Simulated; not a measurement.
## PbSe (Clausthalite, Fm-3m): free strain along [001] against strain, fitted and tested on a withheld row

System: PbSe (Clausthalite, Fm-3m), 1 Se and 1 Pb in the cell. From the study “PbSe (Clausthalite, Fm-3m) under biaxial strain in the (001) plane”.

Method: DFT LDA, scalar-relativistic, plane waves, PAW; PAW set soft_1. Settings shared by all rows: cutoff 420 eV. Spin-orbit coupling is left out, which can matter for the heavy elements here. The PAW files were made for PBE; the program adapts parts of them to the functional of the run, but their partial waves stay those of PBE, an approximation that was not tested in this session. Only the zone centre was solved, so an instability at another wavevector cannot show here.

Stress is positive in compression; energies are extrapolated to zero smearing, and E0 is that at rest; imaginary frequencies occur in the series; the edges not held and the atoms are relaxed in each cell.

The table, with one value held back:

```tsv
strain (%)	free strain along [001] (%)
-4	0.628
-3	0.460
-2	0.295
-1	?
0	0.000
1	-0.159
2	-0.319
3	-0.480
4	-0.643
```

**Question.** Fit the rows given and predict the free strain along [001] at strain = -1 %.

**Law.** A free edge answers a strain in proportion at first, so a cubic holds the ratio and its change. In symbols, y = c0 + c1 x + c2 x² + c3 x³, both in %, with free strain along [001] in %.

**Fit.** Least squares on 8 rows gives c0 = -0.007022, c1 = -0.15241, c2 = -1.5259e-4 and c3 = -4.1261e-4.

```tsv
strain (%)	computed	fit	computed − fit
-4	0.628	0.6266	0.0014
-3	0.460	0.4600	0.0000
-2	0.295	0.3005	-0.0055
0	0.000	-0.0070	0.0070
1	-0.159	-0.1600	0.0010
2	-0.319	-0.3158	-0.0032
3	-0.480	-0.4768	-0.0032
4	-0.643	-0.6455	0.0025
```

At zero strain the ratio is −c1 = 0.152, which for a (001) plane of a cubic crystal is 2 C12/C11.

**Prediction.** At strain = -1 % the law predicts 0.1456 %. The computed value is 0.136 %, 0.0096 below the prediction (6.6 % of it). The row lies between fitted rows, so this is an interpolation. The miss is 2.6 times the rms residual of the fit, 0.0037.

Measured cost of this study's runs, whether or not they are used above (LDA, PbSe, 2 atoms, cutoff 420 eV), all on 4 threads of AMD EPYC (Zen 3), shared host:

| run | k-mesh | runs | wall time |
| --- | --- | --- | --- |
| cell relaxation | 10×10×10 | 1 | 9.1 s |
| cell relaxation | 12×12×12 | 9 | 11 to 26 s each |
| DFPT phonons | 12×12×12 | 9 | 33 to 90 s each |

[Logs are printed without paths, hosts, clocks, repeated set-up lines and the standing remarks that a program may print on its own settings, such as how far it seeks lower states.]

[Hosts, paths, dates, database ids (printed as entryN), source tags and the programs' standing remarks are cut or masked in the printed files.]
